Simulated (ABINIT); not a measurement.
## Ca2Pb (Fm-3m): G0W0 with and without spin-orbit coupling

Is the spin-orbit change of the gap of Ca2Pb (Fm-3m) the same in DFT and in GW?

Main program and level: ABINIT 10.8.3; PBEsol and many-body steps on it, plane waves.

## Step 1: Set-up

Symmetry: Fm-3m, No. 225, cubic system. The conventional cell has a = 7.603 Å, b = 7.603 Å, c = 7.603 Å, α = 90.00°, β = 90.00°, γ = 90.00°. Nearest to Ca lie 4 Pb at 3.29 Å. Nearest to Pb lie 8 Ca at 3.29 Å. Farther neighbours are not listed.

The cell and positions are those that the Materials Project relaxed with its own functionals (PBE, PBE+U or r2SCAN), kept fixed. Spin-orbit coupling is left out unless a step names it.

## Step 2: Empty states on the mesh, 2×2×2 mesh, 80 bands

This step: ABINIT 10.8.3; DFT, PBEsol, plane waves, norm-conserving pseudopotentials.

The sums over transitions need many empty states on a uniform mesh; this step solves for them.

The input, run.abi:

```
acell 3*1.0 Angstrom
rprim 
  0.000000000000 3.801573480000 3.801573480000
  3.801573480000 0.000000000000 3.801573480000
  3.801573480000 3.801573480000 0.000000000000
ntypat 2
znucl 20 82
natom 3
typat 1 1 2
xred 
  0.750000000000 0.750000000000 0.750000000000
  0.250000000000 0.250000000000 0.250000000000
  0.000000000000 0.000000000000 0.000000000000
pp_dirpath "pseudos"
pseudos "Ca.upf, Pb.upf"
ecut 32
ngkpt 2 2 2
nshiftk 1
shiftk 0 0 0
kptopt 1
chksymbreak 0
iscf -2
irdden 1
istwfk *1
nband 80
nbdbuf 6
tolwfr 1e-09
nstep 60
prtvol 0
indata_prefix "in"
outdata_prefix "out"
tmpdata_prefix "tmp"
```

Launch:

```bash
OMP_NUM_THREADS=1 mpirun -n 4 abinit run.abi > log
```

Numbers of over 12 decimals in the logs are rounded to 6 here.

Log:

```text
.Version 10.8.3 of ABINIT. v10.8.2 released Aug 2026.

 Symmetries : space group Fm -3 m (#225); Bravais cF (face-center cubic)
[... echo of the input left out ...]
== DATASET  1 ==================================================================
-   mpi_nproc: 4, omp_nthreads: 1 (-1 if OMP is not activated)
-    --> not optimal distribution: autoparal keyword recommended in input file <--

--- !DatasetInfo
iteration_state: {dtset: 1, }
dimensions: {natom: 3, nkpt: 3, mband: 80, nsppol: 1, nspinor: 1, nspden: 1, mpw: 6434, }
cutoff_energies: {ecut:  32.0, pawecutdg:  -1.0, }
[...]
0.99143    0.99143    1.03857    1.05963    1.09792    1.09792    1.11804    1.11804
   1.11804    1.20779    1.20779    1.20779    1.22070    1.22070    1.22077    1.24847
 prteigrs : prtvol=0 or 1, do not print more k-points.

== END DATASET(S) ==============================================================
================================================================================

 -outvars: echo values of variables after computation  --------
            nband          80
             nkpt           3
          spgroup         225
 [... the other variables as echoed above ...]

 Calculation completed.
```

It took 48 s on 4 MPI ranks of AMD EPYC 7571, shared host; peak memory 0.35 GiB.

Numbers from this step:

```yaml
gap: 0.6324 eV
k_of_the_valence_top: 0.5, 0, 0
k_of_the_conduction_bottom: 0.5, 0.5, 0
least_direct_gap: 0.7075 eV
k_points_computed: 3
lowest_point_of_the_top_converged_band_above_the_valence_top: 28.13 eV
```

On this mesh the gap is 0.632 eV.

The density comes from a self-consistent run that is not shown.

## Step 3: Screening, 2×2×2 mesh, 74 bands, screening to 98 eV

The RPA dielectric matrix is built and inverted for each q.

This step: RPA screening on PBEsol, plane waves, norm-conserving pseudopotentials.

Changes to run.abi since step 2:

```diff
@@ -21,10 +21,11 @@
 chksymbreak 0
-iscf -2
-irdden 1
 istwfk *1
-nband 80
-nbdbuf 6
-tolwfr 1e-09
-nstep 60
-prtvol 0
+occopt 1
+irdwfk 1
+optdriver 3
+nband 74
+ecuteps 3.6
+inclvkb 0
+awtr 1
+symchi 1
 indata_prefix "in"
```

Log:

```text
.Version 10.8.3 of ABINIT. v10.8.2 released Aug 2026.

 Symmetries : space group Fm -3 m (#225); Bravais cF (face-center cubic)
[... echo of the input left out ...]
== DATASET  1 ==================================================================
-   mpi_nproc: 4, omp_nthreads: 1 (-1 if OMP is not activated)

--- !DatasetInfo
iteration_state: {dtset: 1, }
dimensions: {natom: 3, nkpt: 3, mband: 74, nsppol: 1, nspinor: 1, nspden: 1, mpw: 6434, }
cutoff_energies: {ecut:  32.0, pawecutdg:  -1.0, }
electrons: {nelect:   4.20000000E+01, charge:   0.00000000E+00, occopt:   1.00000000E+00, tsmear:   1.00000000E-02, }

 SCREENING: Calculation of the susceptibility and dielectric matrices

 Based on a program developped by R.W. Godby, V. Olevano, G. Onida, and L. Reining.
 Incorporated in ABINIT by V. Olevano, G.-M. Rignanese, and M. Torrent.
.Using double precision arithmetic ; gwpc =  8

[... cell and pseudopotentials left out ...]
--------------------------------------------------------------------------------

 ==== K-mesh for the wavefunctions ====
 Number of points in the irreducible wedge :     3
[... list of points left out ...]
 Together with 48 symmetry operations and time-reversal symmetry
 yields     8 points in the full Brillouin Zone.

 ==== Q-mesh for the screening function ====
 Number of points in the irreducible wedge :     3
[... list of points left out ...]
 Together with 48 symmetry operations and time-reversal symmetry
 yields     8 points in the full Brillouin Zone.

 setmesh: FFT mesh size selected  =    36x   36x   36
          total number of points  =        46656

 vcoul_init : cutoff-mode = AUXILIARY_FUNCTION
 q-points for optical limit:   1
     1)      0.000010    0.000020    0.000030

- screening: taking advantage of time-reversal symmetry
- Maximum band index for partially occupied states nbvw = 21
- Remaining bands to be divided among processors   nbcw = 53
- Number of bands treated by each node ~13

 Number of electrons calculated from density =   42.0000; Expected =   42.0000
 average of density, n =  0.056641
 r_s =    1.6153
 omega_plasma =   22.9574 [eV]

 calculating chi0 at frequencies [eV] :
  1    0.000000E+00    0.000000E+00
  2    0.000000E+00    2.295736E+01

--------------------------------------------------------------------------------
  q-point number  1        q = ( 0.000000, 0.000000, 0.000000) [r.l.u.]
--------------------------------------------------------------------------------
[... chi0 elements left out ...]
 For q-point:  0.000010 0.000020 0.000030
  dielectric constant =  51.0221
  dielectric constant without local fields =  66.4806

  Average fulfillment of the sum rule on Im[epsilon] for q-point    1 :     43.43  [%]
[... wings left out ...]
  q-point number  2        q = ( 0.500000, 0.000000, 0.000000) [r.l.u.]
--------------------------------------------------------------------------------
[... chi0 elements left out ...]
  Average fulfillment of the sum rule on Im[epsilon] for q-point    2 :     50.53  [%]

 [... 1 further q-points ...]
```

It took 17 s on 4 MPI ranks; peak memory 0.72 GiB.

Numbers from this step:

```yaml
eps_infinity_with_local_fields_on_this_mesh_along_the_program_s_q_direction: 51.02
the_same_without_local_fields: 66.48
plasma_frequency: 22.96 eV
plane_waves_in_the_screening_matrix: 259
```

Local fields lower ε∞ by 23 %. On a Γ-centred mesh this coarse the value itself is usually too large, while a short band sum pulls it down.

## Step 4: Scalar-relativistic

The self-energy is evaluated for the states that the input lists, and the levels follow from it, in one-shot runs by the linearised quasiparticle equation.

This step: G0W0 on PBEsol, plane waves, norm-conserving pseudopotentials.

Changes to run.abi since step 3:

```diff
@@ -24,8 +24,19 @@
 irdwfk 1
-optdriver 3
+optdriver 4
 nband 74
+gwcalctyp 0
+ecutsigx 32
+symsigma 1
+nkptgw 3
+kptgw 
+  0.5000000000 0.0000000000 0.0000000000
+  0.5000000000 0.5000000000 0.0000000000
+  0.0000000000 0.0000000000 0.0000000000
+bdgw 
+  20 24
+  20 23
+  19 24
 ecuteps 3.6
-inclvkb 0
-awtr 1
-symchi 1
+irdscr 1
+ppmodel 1
 indata_prefix "in"
```

Log:

```text
.Version 10.8.3 of ABINIT. v10.8.2 released Aug 2026.

 Symmetries : space group Fm -3 m (#225); Bravais cF (face-center cubic)
[... echo of the input left out ...]
== DATASET  1 ==================================================================
-   mpi_nproc: 4, omp_nthreads: 1 (-1 if OMP is not activated)

--- !DatasetInfo
iteration_state: {dtset: 1, }
dimensions: {natom: 3, nkpt: 3, mband: 74, nsppol: 1, nspinor: 1, nspden: 1, mpw: 6434, }
cutoff_energies: {ecut:  32.0, pawecutdg:  -1.0, }
electrons: {nelect:   4.20000000E+01, charge:   0.00000000E+00, occopt:   1.00000000E+00, tsmear:   1.00000000E-02, }

 SIGMA: Calculation of the GW corrections

 Based on a program developped by R.W. Godby, V. Olevano, G. Onida, and L. Reining.
 Incorporated in ABINIT by V. Olevano, G.-M. Rignanese, and M. Torrent.
.Using double precision arithmetic ; gwpc =  8

[... cell and pseudopotentials left out ...]
--------------------------------------------------------------------------------

 ==== K-mesh for the wavefunctions ====
 Number of points in the irreducible wedge :     3
[... list of points left out ...]
 Together with 48 symmetry operations and time-reversal symmetry
 yields     8 points in the full Brillouin Zone.

 ==== Q-mesh for screening function ====
 Number of points in the irreducible wedge :     3
[... list of points left out ...]
 Together with 48 symmetry operations and time-reversal symmetry
 yields     8 points in the full Brillouin Zone.

 vcoul_init : cutoff-mode = AUXILIARY_FUNCTION
 q-points for optical limit:   1
     1)      0.000010    0.000020    0.000030
 setmesh: FFT mesh size selected  =    54x   54x   54
          total number of points  =       157464

 Number of electrons calculated from density =   42.0000; Expected =   42.0000
 average of density, n =  0.056641
 r_s =    1.6153
 omega_plasma =   22.9574 [eV]

 === KS Band Gaps ===
  >>>> For spin  1
   Minimum direct gap =   0.7073 [eV], located at k-point      :   0.5000  0.5000  0.0000
   Fundamental gap    =   0.6324 [eV], Top of valence bands at :   0.5000  0.0000  0.0000
                                       Bottom of conduction at :   0.5000  0.5000  0.0000
 SIGMA fundamental parameters:
 PLASMON POLE MODEL  1
 number of plane-waves for SigmaX                 6375
 number of plane-waves for SigmaC and W            259
 number of plane-waves for wavefunctions          6375
 number of bands                                    74
 number of independent spin polarizations            1
 number of spinorial components                      1
 number of k-points in IBZ                           3
 number of q-points in IBZ                           3
 number of symmetry operations                      48
 number of k-points in BZ                            8
 number of q-points in BZ                            8
 number of frequencies for dSigma/dE                 9
 frequency step for dSigma/dE [eV]                0.25
 number of omega for Sigma on real axis              0
 max omega for Sigma on real axis  [eV]           0.00
 zcut for avoiding poles [eV]                     0.10

 EPSILON^-1 parameters (SCR file):
 dimension of the eps^-1 matrix on file            259
 dimension of the eps^-1 matrix used               259
 number of plane-waves for wavefunctions          6375
 number of bands                                    74
 number of q-points in IBZ                           3
 number of frequencies                               2
 number of real frequencies                          1
 number of imag frequencies                          1

 matrix elements of self-energy operator (all in [eV])

 Perturbative Calculation

--- !SelfEnergy_ee
iteration_state: {dtset: 1, }
kpoint     : [   0.500,    0.000,    0.000, ]
spin       : 1
KS_gap     :    2.127
QP_gap     :    2.456
Delta_QP_KS:    0.329
data: !SigmaeeData |
     Band     E0 <VxcDFT>   SigX SigC(E0)      Z dSigC/dE  Sig(E)    E-E0       E
       20   4.622 -10.738 -11.564   1.173   0.790  -0.265 -10.464   0.274   4.896
       21   4.622 -10.738 -11.564   1.173   0.790  -0.265 -10.464   0.274   4.896
       22   6.749  -9.109  -4.664  -3.679   0.788  -0.270  -8.506   0.603   7.352
       23   6.912 -10.462  -5.127  -4.023   0.772  -0.296  -9.450   1.012   7.924
       24   6.912 -10.462  -5.127  -4.023   0.772  -0.296  -9.450   1.012   7.924

--- !SelfEnergy_ee
iteration_state: {dtset: 1, }
kpoint     : [   0.500,    0.500,    0.000, ]
spin       : 1
KS_gap     :    0.707
QP_gap     :    1.120
Delta_QP_KS:    0.413
data: !SigmaeeData |
     Band     E0 <VxcDFT>   SigX SigC(E0)      Z dSigC/dE  Sig(E)    E-E0       E
       20   4.547 -10.150 -11.408   1.312   0.793  -0.262 -10.107   0.043   4.590
[...]
--- !SelfEnergy_ee
iteration_state: {dtset: 1, }
kpoint     : [   0.000,    0.000,    0.000, ]
spin       : 1
KS_gap     :    1.111
QP_gap     :    1.358
Delta_QP_KS:    0.247
data: !SigmaeeData |
     Band     E0 <VxcDFT>   SigX SigC(E0)      Z dSigC/dE  Sig(E)    E-E0       E
[...]
22   5.528  -8.766  -4.739  -3.293   0.803  -0.245  -8.177   0.589   6.117
       23   6.505 -11.585  -5.784  -4.104   0.766  -0.305 -10.284   1.301   7.805
       24   6.505 -11.585  -5.784  -4.104   0.766  -0.305 -10.284   1.301   7.805

 New Fermi energy :        1.948652E-01 Ha ,    5.302553E+00 eV

 === QP Band Gaps ===
  >>>> For spin  1
   Minimum direct gap =   1.1200 [eV], located at k-point      :   0.5000  0.5000  0.0000
   Fundamental gap    =   0.8140 [eV], Top of valence bands at :   0.5000  0.0000  0.0000
                                       Bottom of conduction at :   0.5000  0.5000  0.0000

== END DATASET(S) ==============================================================
================================================================================

 -outvars: echo values of variables after computation  --------
           etotal      0.0000000000E+00
            nband          74
             nkpt           3
          spgroup         225
 [... the other variables as echoed above ...]

 Calculation completed.
```

The job ended after 19 s (4 MPI ranks; peak memory 0.99 GiB; 73 s of CPU time).

This step gave:

```
G0W0 gap on the points computed              : 0.8140 eV
starting gap on the mesh                     : 0.6324 eV
k of the valence top                         : 0.5, 0, 0
k of the conduction bottom                   : 0.5, 0.5, 0
Z at the valence top                         : 0.79
Z at the conduction bottom                   : 0.795
least direct G0W0 gap on the computed points : 1.12 eV
```

The gap on the mesh goes from 0.63 eV to 0.81 eV, a correction of +0.18 eV.

## Step 5: Empty states on the mesh, 2×2×2 mesh, 162 bands

This step: DFT, PBEsol with spin-orbit coupling, plane waves, norm-conserving pseudopotentials.

Changes to run.abi since step 4:

```diff
@@ -16,2 +16,3 @@
 ecut 32
+nspinor 2
 ngkpt 2 2 2
@@ -21,22 +22,10 @@
 chksymbreak 0
+iscf -2
+irdden 1
 istwfk *1
-occopt 1
-irdwfk 1
-optdriver 4
-nband 74
-gwcalctyp 0
-ecutsigx 32
-symsigma 1
-nkptgw 3
-kptgw 
-  0.5000000000 0.0000000000 0.0000000000
-  0.5000000000 0.5000000000 0.0000000000
-  0.0000000000 0.0000000000 0.0000000000
-bdgw 
-  20 24
-  20 23
-  19 24
-ecuteps 3.6
-irdscr 1
-ppmodel 1
+nband 162
+nbdbuf 14
+tolwfr 1e-09
+nstep 60
+prtvol 0
 indata_prefix "in"
```

Log:

```text
.Version 10.8.3 of ABINIT. v10.8.2 released Aug 2026.

 Symmetries : space group Fm -3 m (#225); Bravais cF (face-center cubic)
[... echo of the input left out ...]
== DATASET  1 ==================================================================
-   mpi_nproc: 4, omp_nthreads: 1 (-1 if OMP is not activated)
-    --> not optimal distribution: autoparal keyword recommended in input file <--

--- !DatasetInfo
iteration_state: {dtset: 1, }
dimensions: {natom: 3, nkpt: 3, mband: 162, nsppol: 1, nspinor: 2, nspden: 1, mpw: 6434, }
cutoff_energies: {ecut:  32.0, pawecutdg:  -1.0, }
[...]
1.12925    1.12925    1.20683    1.20683    1.20768    1.20768    1.20768    1.20768
   1.22095    1.22095    1.22095    1.22095    1.22420    1.22420    1.24829    1.24829
   1.24830    1.24839
 prteigrs : prtvol=0 or 1, do not print more k-points.

== END DATASET(S) ==============================================================
================================================================================

 -outvars: echo values of variables after computation  --------
            nband         162
             nkpt           3
          spgroup         225
 [... the other variables as echoed above ...]

 Calculation completed.
```

Wall time 8.5 min (4 MPI ranks); peak memory 0.51 GiB; 34 min of CPU time.

Numbers from this step:

```
gap                                                           : 0.3186 eV
k of the valence top                                          : 0.5, 0, 0
k of the conduction bottom                                    : 0.5, 0.5, 0
least direct gap                                              : 0.3992 eV
k points computed                                             : 3
lowest point of the top converged band, above the valence top : 27.80 eV
```

On this mesh the gap is 0.319 eV.

The density comes from a self-consistent run that is not shown, made with spin-orbit coupling and fully relativistic files.

## Step 6: Screening, 2×2×2 mesh, 148 bands, screening to 98 eV

This step: RPA screening on PBEsol with spin-orbit coupling, plane waves, norm-conserving pseudopotentials.

Changes to run.abi since step 5:

```diff
@@ -22,10 +22,11 @@
 chksymbreak 0
-iscf -2
-irdden 1
 istwfk *1
-nband 162
-nbdbuf 14
-tolwfr 1e-09
-nstep 60
-prtvol 0
+occopt 1
+irdwfk 1
+optdriver 3
+nband 148
+ecuteps 3.6
+inclvkb 0
+awtr 1
+symchi 1
 indata_prefix "in"
```

Log:

```text
.Version 10.8.3 of ABINIT. v10.8.2 released Aug 2026.

 Symmetries : space group Fm -3 m (#225); Bravais cF (face-center cubic)
[... echo of the input left out ...]
== DATASET  1 ==================================================================
-   mpi_nproc: 4, omp_nthreads: 1 (-1 if OMP is not activated)

--- !DatasetInfo
iteration_state: {dtset: 1, }
dimensions: {natom: 3, nkpt: 3, mband: 148, nsppol: 1, nspinor: 2, nspden: 1, mpw: 6434, }
cutoff_energies: {ecut:  32.0, pawecutdg:  -1.0, }
electrons: {nelect:   4.20000000E+01, charge:   0.00000000E+00, occopt:   1.00000000E+00, tsmear:   1.00000000E-02, }

 SCREENING: Calculation of the susceptibility and dielectric matrices

 Based on a program developped by R.W. Godby, V. Olevano, G. Onida, and L. Reining.
 Incorporated in ABINIT by V. Olevano, G.-M. Rignanese, and M. Torrent.
.Using double precision arithmetic ; gwpc =  8

[... cell and pseudopotentials left out ...]
--------------------------------------------------------------------------------

 ==== K-mesh for the wavefunctions ====
 Number of points in the irreducible wedge :     3
[... list of points left out ...]
 Together with 48 symmetry operations and time-reversal symmetry
 yields     8 points in the full Brillouin Zone.

 ==== Q-mesh for the screening function ====
 Number of points in the irreducible wedge :     3
[... list of points left out ...]
 Together with 48 symmetry operations and time-reversal symmetry
 yields     8 points in the full Brillouin Zone.

 setmesh: FFT mesh size selected  =    36x   36x   36
          total number of points  =        46656

 vcoul_init : cutoff-mode = AUXILIARY_FUNCTION
 q-points for optical limit:   1
     1)      0.000010    0.000020    0.000030

- screening: taking advantage of time-reversal symmetry
- Maximum band index for partially occupied states nbvw = 42
- Remaining bands to be divided among processors   nbcw = 106
- Number of bands treated by each node ~26

 Number of electrons calculated from density =   42.0000; Expected =   42.0000
 average of density, n =  0.056641
 r_s =    1.6153
 omega_plasma =   22.9574 [eV]

 calculating chi0 at frequencies [eV] :
  1    0.000000E+00    0.000000E+00
  2    0.000000E+00    2.295736E+01

--------------------------------------------------------------------------------
  q-point number  1        q = ( 0.000000, 0.000000, 0.000000) [r.l.u.]
--------------------------------------------------------------------------------
[... chi0 elements left out ...]
 For q-point:  0.000010 0.000020 0.000030
  dielectric constant =  94.8482
  dielectric constant without local fields = 123.9520

  Average fulfillment of the sum rule on Im[epsilon] for q-point    1 :     43.44  [%]
[... wings left out ...]
  q-point number  2        q = ( 0.500000, 0.000000, 0.000000) [r.l.u.]
--------------------------------------------------------------------------------
[... chi0 elements left out ...]
  Average fulfillment of the sum rule on Im[epsilon] for q-point    2 :     50.51  [%]

 [... 1 further q-points ...]
```

Wall time 88 s (4 MPI ranks); peak memory 1.7 GiB; 5.9 min of CPU time.

Numbers from this step:

* ε∞ with local fields, on this mesh, along the program's q direction: 94.85
* the same without local fields: 124.0
* plasma frequency: 22.96 eV
* plane waves in the screening matrix: 259

(Continued in part 2 of 2.)

[Paths, hosts, dates, memory and timing lines, banners, echoed tables and standing remarks are left out of the program output.]

[Logs are printed without paths, hosts, clocks, repeated set-up lines and the standing remarks that a program may print on its own settings, such as how far it seeks lower states.]

[Runs of the session that timed out or met a known fault of the program may be left out.]

[Hosts, paths, dates, database ids (printed as entryN), source tags and the programs' standing remarks are cut or masked in the printed files.]

[G0W0 gaps are taken among the corrected bands and points alone; a level outside them can change the order at an edge.]

[Where the unnamed code stands beside ABINIT at settings called matched, ABINIT's density can come from a denser mesh and the files from another edition; pairs whose starting gaps differed by over 0.03 eV were left out, so agreement reads better than it is.]
